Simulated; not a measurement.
# F_i (void) in SiC (P6_3mc): charge-transition levels and formation energies

Wanted: the transition levels of a interstitial in SiC (P6_3mc), from a cell of 108 host atoms with 1 F put in.

Method: place-levels on r2SCAN runs: charge-transition levels and formation energies with image-charge correction and potential alignment at the atomic sites; PAW set soft_1.

The experiments to compare with:

“Charge spill-out and work function of few-layer graphene on SiC(0001)” (2018, arxiv:1806.04908) quotes from earlier work for SiC, 6H (bulk crystal, literature): band gap (indirect gap, experimental literature value) 3.03 eV [Literature value cited in passing in the theory part; temperature and measurement method …].

This is a report of a sequence of runs, with most program output left out.

## (1) The structure

The cell holds 109 atoms: 54 Si, 54 C and 1 F. Its edges and angles: a = 9.236 Å, b = 9.236 Å, c = 15.108 Å, α = 90.0°, β = 90.0°, γ = 120.0°. It derives from SiC (space group P6_3mc). Nearest the centre at fractional (0.111, 0.222, 0.437): F109 at 0.00 Å, Si5 at 2.01 Å, Si53 at 2.01 Å, Si17 at 2.01 Å, C8 at 2.01 Å, C56 at 2.01 Å, C20 at 2.01 Å, Si74 at 2.37 Å.

Screening for the image-charge correction: ε∞ = (7.09, 7.09, 7.35), ε0 = (10.43, 10.43, 10.95), computed on the host (DFPT, PBEsol, on the r2SCAN cell), and a cell off the functional's own equilibrium shifts the ionic part.

The cell's shortest repeat is 9.2 Å.

## (2) The runs of each charge state

Levels follow from differences of total energies between charge states, each relaxed by itself.

Random displacements of about 0.05 Å break the site symmetry at the start, so that the relaxation can reach a distorted minimum if there is one. Forces are taken at one point at (¼, ¼, ¼). The cell holds 1 electron more than the neutral one, with a uniform background that keeps it neutral on the whole.

The sampling was tested on the host first: at the k-points planned (1x1x1 shifted 0.25 0.25 0.25) its energy lies -0.041 eV an atom from the dense-mesh value, a large miss, so this sampling is coarse for the host.

One state's input; the others differ in charge, spin, start and seed, and in occupations where the table says so.

Input file qm1.relax/input.yaml:

```yaml
crystal:
  lattice:
    - [3.07866498, 0.0, 0.0]
    - [-1.53933249, 2.66620208, 0.0]
    - [0.0, 0.0, 15.1078644]
  atoms:
    - { symbol: Si, position: [0.33333333, 0.66666667, 0.8329854] }
    - { symbol: Si, position: [0.66666667, 0.33333333, 0.3329854] }
    - { symbol: Si, position: [0.66666667, 0.33333333, 0.66650102] }
    - { symbol: Si, position: [0.33333333, 0.66666667, 0.16650102] }
    - { symbol: Si, position: [0.0, 0.0, 0.49972248] }
    - { symbol: Si, position: [0.0, 0.0, 0.99972248] }
    - { symbol: C, position: [0.0, 0.0, 0.87436694] }
    - { symbol: C, position: [0.0, 0.0, 0.37436694] }
    - { symbol: C, position: [0.33333333, 0.66666667, 0.70799668] }
    - { symbol: C, position: [0.66666667, 0.33333333, 0.20799668] }
    - { symbol: C, position: [0.66666667, 0.33333333, 0.54152848] }
    - { symbol: C, position: [0.33333333, 0.66666667, 0.04152848] }
  supercell: [3, 3, 1]
  defects:
    - { interstitial: { symbol: F, position: [0.111111, 0.222222, 0.437048] } }
total_charge: -1
basis:
  ecutwfc: 500
  xc_grid: 2
hamiltonian:
  xc: r2scan
  pseudopotentials: { kind: paw, paw: { folder: soft_1 } }
kpoints:
  mp_grid: { grid: [1, 1, 1], shift: [0.25, 0.25, 0.25] }
scf:
  occupations: { method: fixed }
  max_iter: 60
output:
  forces: true
  charged_corrections:
    epsilon: [7.09, 7.09, 7.35]
    static_epsilon: [10.43, 10.43, 10.95]
relax:
  f_tol: 0.02
  max_steps: 80
  random_displacement: { amplitude: 0.05, seed: 6191 }
checkpoint:
  write: "../qm1.relax.run"
  compress: false
  write_wavefunctions: true
  write_every: 100000
```

The run is started by

```bash
> dft run input.yaml --threads 4 --pin off --max-ram 15073MiB --backend cpu --events-out ev --progress --plain --runs-dir out
```

Defect states can disperse in a cell of this size, so the energy is taken again at a 2×2×2 shifted mesh, on the relaxed structure.

The run of this state that the levels use, under r2SCAN:

Input file qm1.point/input.yaml:

```yaml
crystal:
  checkpoint: "../qm1.relax.run"
  host: checkpoint
total_charge: -1
basis:
  ecutwfc: 500
  xc_grid: 2
hamiltonian:
  xc: r2scan
  pseudopotentials: { kind: paw, paw: { folder: soft_1 } }
kpoints:
  mp_grid: { grid: [2, 2, 2], shift: [0.5, 0.5, 0.5] }
scf:
  occupations: { method: fermi_dirac, width: 0.01 }
  max_iter: 60
output:
  forces: true
  eigenvalues: true
  charged_corrections:
    epsilon: [7.09, 7.09, 7.35]
    static_epsilon: [10.43, 10.43, 10.95]
    defect_position: [0.111111, 0.222222, 0.437048]
  eigenstates: { localisation: true }
  populations: true
  band_densities: [{ bands: [v1, v1] }, { bands: [c1, c1] }]
  write_density: true
  write_potential: true
  volumetric_format: npy
  elf: true
checkpoint:
  read: "../qm1.relax.run"
  write: "../qm1.point.run"
  compress: false
  write_wavefunctions: false
  write_every: 100000
```

Relaxations under r2SCAN at one point at (¼, ¼, ¼); times on 4 threads of Arm Neoverse V1, shared host:

| charge | moment (μB) | occupations | outcome | steps | largest displacement against the far atoms (Å) | time |
| --- | --- | --- | --- | --- | --- | --- |
| −1 | 0 | fixed | converged | 6 | 0.30 | 3.7 min |
| 0 | 1 | fixed | converged | 7 | 0.31 | 9.4 min |

Single points under r2SCAN at a 2×2×2 shifted mesh; times on 4 threads of Arm Neoverse V1, shared host:

| charge | moment (μB) | occupations | outcome | time |
| --- | --- | --- | --- | --- |
| −1 | 0 | fermi-dirac | converged | 3.8 min |
| 0 | 1 | fermi-dirac | converged | 12 min |

Distances (Å) from F109 to the nearest atoms after relaxation with r2SCAN:

| charge | moment (μB) | 1. | 2. | 3. | 4. | 5. | 6. |
| --- | --- | --- | --- | --- | --- | --- | --- |
| −1 | 0 | Si 1.86 | Si 1.86 | Si 1.87 | C 2.26 | C 2.26 | C 2.26 |
| 0 | 1 | Si 1.86 | Si 1.86 | Si 1.87 | C 2.26 | C 2.26 | C 2.26 |

## (3) Placing the levels, r2SCAN

A charged cell interacts with its images and the background, and its potential has another zero than the host's. place-levels removes the first by a point-charge model, screened by the static dielectric constant since the ions have relaxed around the charge, and the second by comparing potentials at atoms far from the defect.

The host is a run of the defect-free crystal in the same cutoffs, grids and k-points, so that basis and sampling errors cancel in part in the differences. The host is run in a cell of 12 atoms on a matching mesh. Its band edges are searched through the zone by a band path, so the gap is smaller than, or equal to, that on the mesh. Chemical potentials are energies per atom of F (F2 molecule), run with the same functional and cutoff.

Input file levels.point.yaml:

```yaml
host:
  run: host.point.run
states: [qm1.point.run, q0_M1.point.run]
geometry_from:
  qm1.point.run: qm1.relax.run
  q0_M1.point.run: q0_M1.relax.run
  host.point.run: host.relax.run
chemical_potentials:
  F:
    energy: -806.862156
    dataset: "<sha256 of the dataset>"
epsilon: [7.09, 7.09, 7.35]
static_epsilon: [10.43, 10.43, 10.95]
vertical:
  - { from: qm1.point.run, to: qm1.point_neutral.run }
```

The run is started by

```bash
> dft place-levels levels.point.yaml -- --threads 4 --pin off --max-ram 15073MiB
```

The job ended after 0.3 s (4 threads of Arm Neoverse V1, shared host).

Levels between the charges placed, in eV above the valence top:

|  | gap (eV) | (0/−1) |
| --- | --- | --- |
| r2SCAN | 2.37 | 0.03 |

Corrections by state:

| charge | moment (μB) | image terms and alignment (eV) | band filling (eV) | ε used | over the lowest of its charge, as the program ranks them, band filling apart (eV) |
| --- | --- | --- | --- | --- | --- |
| 0 | 1.0 | 0.000 | - | - | 0.000 |
| −1 | 0.0 | 0.076 | - | principal values (10.43, 10.43, 10.95) | 0.000 |

The charged structures listed were also run neutral, and place-levels reads from each pair, by the potential or the spins, how wide the charge is by which they differ; that can be the carrier of either run.

| charge | rms radius (Å) | spread where it is widest against the cell (Å) | wide from (Å) | reading |
| --- | --- | --- | --- | --- |
| −1 | 5.9 | 3.27 | 1.39 | wide |

The neutral runs of these pairs need not share the spin of the lowest neutral state, and very wide values only mean spread over the cell.

From the program's caveats on the states, each cut to its opening words:

- charge 0 (1 μB): its alignment with the host at atomic sites is doubtful: the mean over the far sites moves by +0.0545 eV from their farther parts to their nearer, more than [...]
- charge 0 (1 μB): its sublattices stand up to 0.0166 Å off the host's, which by the two runs' forces adds about +0.01 eV to its energy against the host's, and moves the band [...]
- charge 0 (1 μB): its moments are held at its close (magnetization.spin_locking), by a field of 0.062 eV a Bohr magneton, and its energy and levels are of the state that this [...]
- charge 0 (1 μB): flagged: stability check not made
- charge −1: how wide its charge is, is not read beside other atoms or cores, and a band state would take no correction

The host's formation energy from the elements is -0.356 eV per atom; it sets how far the chemical potentials can move.

Limit set by the element alone; other compounds of these elements are not counted. Chemical potentials from the elements' reference states: C 0.00 eV, Si -0.71 eV, F 0.00 eV. Formation energies (C-rich), with the Fermi level at the valence top and at the conduction bottom (gap 2.37 eV):

| charge | at valence top (eV) | at conduction bottom (eV) | correction included (eV) |
| --- | --- | --- | --- |
| 0 | 2.22 | 2.22 | 0.00 |
| −1 | 2.26 | -0.11 | 0.08 |

Fermi level (eV), lowest formation energy (eV) and a bar from the least value:
```
     0.00       2.22 ##############################
     0.22       2.04 ############################
     0.43       1.83 #########################
     0.65       1.61 ######################
     0.86       1.40 ###################
     1.08       1.18 #################
     1.29       0.96 ##############
     1.51       0.75 ###########
     1.72       0.53 ########
     1.94       0.32 ######
     2.15       0.10 ###
     2.37      -0.11
```

Limit set by the element alone; other compounds of these elements are not counted. Chemical potentials from the elements' reference states: Si 0.00 eV, C -0.71 eV, F 0.00 eV. Formation energy by charge state (Si-rich; gap 2.37 eV):

| charge | at valence top (eV) | at conduction bottom (eV) | correction included (eV) |
| --- | --- | --- | --- |
| 0 | 2.22 | 2.22 | 0.00 |
| −1 | 2.26 | -0.11 | 0.08 |

```tsv
Fermi level (eV)	lowest formation energy (eV)
0.00	2.22
0.22	2.04
0.43	1.83
0.65	1.61
0.86	1.40
1.08	1.18
1.29	0.96
1.51	0.75
1.72	0.53
1.94	0.32
2.15	0.10
2.37	-0.11
```

## (4) The same at the relaxations' own k-points

The relaxations' own energies give the levels at their sampling, for comparison.

Input file levels.relax_mesh.yaml:

```yaml
host:
  run: host.relax.run
states: [qm1.relax.run, q0_M1.relax.run]
chemical_potentials:
  F:
    energy: -806.862156
    dataset: "<sha256 of the dataset>"
```

The run is started by

```bash
> dft place-levels levels.relax_mesh.yaml -- --threads 4 --pin off --max-ram 15073MiB
```

The job ended after 0.12 s (4 threads).

Levels between neighbouring charges, in eV above the valence top:

|  | gap (eV) | (0/−1) |
| --- | --- | --- |
| one point at (¼, ¼, ¼) | 2.38 | -0.02 |
| a 2×2×2 shifted mesh | 2.37 | 0.03 |

Going from one point at (¼, ¼, ¼) to a 2×2×2 shifted mesh moves formation energies against the elements by up to 0.15 eV; band-filling terms, which differ between samplings, are in these energies.

## (5) Results

```yaml
gap_of_the_host: 2.37 eV (r2SCAN)
level_0_minus_1: 0.03 eV above the valence top
lowest_of_the_charges_placed_just_above_the_valence_top_0p02_ev: 0
lowest_of_the_charges_placed_just_below_the_conduction_bottom_0p02_ev: −1
lowest_formation_energy_at_mid_gap_of_the_charges_run_c_rich: 1.07 eV
lowest_formation_energy_at_mid_gap_of_the_charges_run_si_rich: 1.07 eV
```

Of the charges placed (−1 and 0), the lowest changes at 0.03 eV (0/−1) above the valence top, in a gap of 2.37 eV. (0/−1) lies nearer to a band edge than the share of the finite-size correction in it (0.08 eV), and that correction holds for a localised charge alone. (0/−1) lies 0.03 eV from a band edge, less than the doubt on such levels. Charges above 0 and below −1 were not placed, so these runs say nothing of levels that involve them. States placed: 0 at 1 μB; −1 at 0 μB. Other spin states or structures, where not listed, weren't placed. F is taken at its element; compounds, which aren't counted here, bound the chemical potentials and would shift these formation energies. Going from one point at (¼, ¼, ¼) to a 2×2×2 shifted mesh moves formation energies against the elements by up to 0.15 eV; band-filling terms, which differ between samplings, are in these energies. The program doubts the alignment of potentials for at least one state, a sign that the cell is small. Keep in mind: r2SCAN makes the gap too small and tends to spread out bound carriers; where a gas molecule sets a chemical potential or the host's formation energy, its binding is uncorrected; force components of up to 0.21 eV/Å remain in a run at the final settings.

Comparison with the measured values:

| quantity | measured | r2SCAN |
| --- | --- | --- |
| band gap (least gap of the host) (eV) | 3.03 | 2.37 (-0.66 eV) |

Measured values from arxiv:1806.04908 (2018).

Verdict: The band gap is off by -0.66 eV: a clear miss. Local and semilocal functionals usually give gaps below the measured ones. Zero-point and thermal motion shift the measured gap.

[Logs are printed without paths, hosts, clocks, repeated set-up lines and the standing remarks that a program may print on its own settings, such as how far it seeks lower states.]

[Hosts, paths, dates, database ids (printed as entryN), source tags and the programs' standing remarks are cut or masked in the printed files.]

[Where a table of states has a column of steps, it counts the stored structures, which are thinned; the runs took as many ionic steps or more.]

[A defect's name tells the site on which it was built; relaxed atoms can leave that site.]

[For some hosts the program warned that the k-mesh of the response run may be too coarse for force constants and the static dielectric constant; such warnings are not shown here.]
